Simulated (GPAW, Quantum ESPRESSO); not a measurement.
The Si K edge of atom 5 in SiS2 (I-42d), with 4 S at 2.13 Å (distorted tetrahedral, site symmetry -4), was computed in 2 ways: full core hole (charged cell) and no core hole. Program and functional: Quantum ESPRESSO XSpectra, LDA, Lorentzian half width 0.3 eV up to 4 eV, rising linearly to 2.5 eV at 25 eV; cells of 6 atoms.

Each run is counted from its own lowest empty level or Fermi level and scaled to a mean of 1 over its first 20 eV. (XSpectra's own axis starts at xe0, in the gap; it has been shifted.)

```csv
E (eV),run 1,run 2
-2.0,0.06,0.05
-1.5,0.08,0.06
-1.0,0.11,0.08
-0.5,0.17,0.12
0.0,0.32,0.22
0.5,0.79,0.56
1.0,1.62,1.01
1.5,3.10,1.27
2.0,3.39,1.54
2.5,1.85,1.69
3.0,1.39,1.74
3.5,1.31,1.65
4.0,1.12,1.36
4.5,1.06,1.17
5.0,0.97,1.02
5.5,0.76,0.88
6.0,0.68,0.83
6.5,0.67,0.81
7.0,0.69,0.82
7.5,0.72,0.85
8.0,0.77,0.87
8.5,0.79,0.89
9.0,0.81,0.90
9.5,0.83,0.90
10.0,0.83,0.91
10.5,0.84,0.92
11.0,0.84,0.93
11.5,0.84,0.94
12.0,0.84,0.95
12.5,0.84,0.95
13.0,0.83,0.94
13.5,0.82,0.93
14.0,0.81,0.92
14.5,0.80,0.92
15.0,0.80,0.92
15.5,0.79,0.92
16.0,0.80,0.93
16.5,0.80,0.93
17.0,0.80,0.93
17.5,0.79,0.93
18.0,0.79,0.93
18.5,0.79,0.93
19.0,0.79,0.94
19.5,0.79,0.94
20.0,0.79,0.94
20.5,0.79,0.94
21.0,0.79,0.94
21.5,0.78,0.94
22.0,0.77,0.93
22.5,0.76,0.92
23.0,0.75,0.91
23.5,0.74,0.90
24.0,0.73,0.89
24.5,0.72,0.88
25.0,0.72,0.88
25.5,0.71,0.87
26.0,0.70,0.87
26.5,0.69,0.86
27.0,0.68,0.85
27.5,0.67,0.85
28.0,0.67,0.84
28.5,0.66,0.83
29.0,0.66,0.83
29.5,0.65,0.82
30.0,0.65,0.82
30.5,0.66,0.81
31.0,0.66,0.81
31.5,0.66,0.80
32.0,0.65,0.79
```

Question: Which run is which?

Run 1: full core hole (charged cell) (area from −2 to 6 eV 9.2, main maxima 1.9 eV (3.44) and 11.1 eV (0.84)). Run 2: no core hole (area from −2 to 6 eV 7.4, main maxima 2.9 eV (1.78) and 12.4 eV (0.95)). With each curve scaled to its own mean, the area from −2 to 6 eV with the hole is 9.2 against 7.4, and the centre of weight from −1 to 20 eV moves by -1.1 eV: the hole pulls the absorber's empty states down.

Measured cost of this study's runs, whether or not they are used above (LDA, SiS2, 6 atoms, cutoff 47 Ry), on shared hosts:

| program | run | k-mesh | core hole | hardware | wall time |
| --- | --- | --- | --- | --- | --- |
| Quantum ESPRESSO's pw.x | SCF | 7×7×7 | – | 4 MPI ranks of Arm Neoverse V2 | 18 s |
| Quantum ESPRESSO's xspectra.x | a stored spectrum broadened anew | 6×6×6 | – | 1 thread of Arm Neoverse V2 | 5.8 s |
| Quantum ESPRESSO's pw.x | SCF | 4×4×4 | FCH | 4 MPI ranks of Arm Neoverse V2 | 7.6 s |
| Quantum ESPRESSO's xspectra.x | a stored spectrum broadened anew | 5×5×5 | FCH | 1 thread of Arm Neoverse V2 | 3.7 s |

Each time is that of one step. Some steps read the files of earlier runs, which need not all be listed here.

[Banner, clock and machine lines of the logs are left out without a mark of their own.]

[Logs are printed without paths, hosts, clocks, repeated set-up lines and the standing remarks that a program may print on its own settings, such as how far it seeks lower states.]

[Hosts, paths, dates, database ids (printed as entryN), source tags and the programs' standing remarks are cut or masked in the printed files.]

[Lists of maxima count a maximum above −3 eV only where it reaches 4 % of the highest in the window and stands out from its surroundings by 2 % of it (1.5 % where it reaches 55 %); shoulders and weaker maxima are passed over, and of the rest the first, up to two pre-edge ones and the few strongest are named.]

[This study's Quantum ESPRESSO runs used version 7.5.]
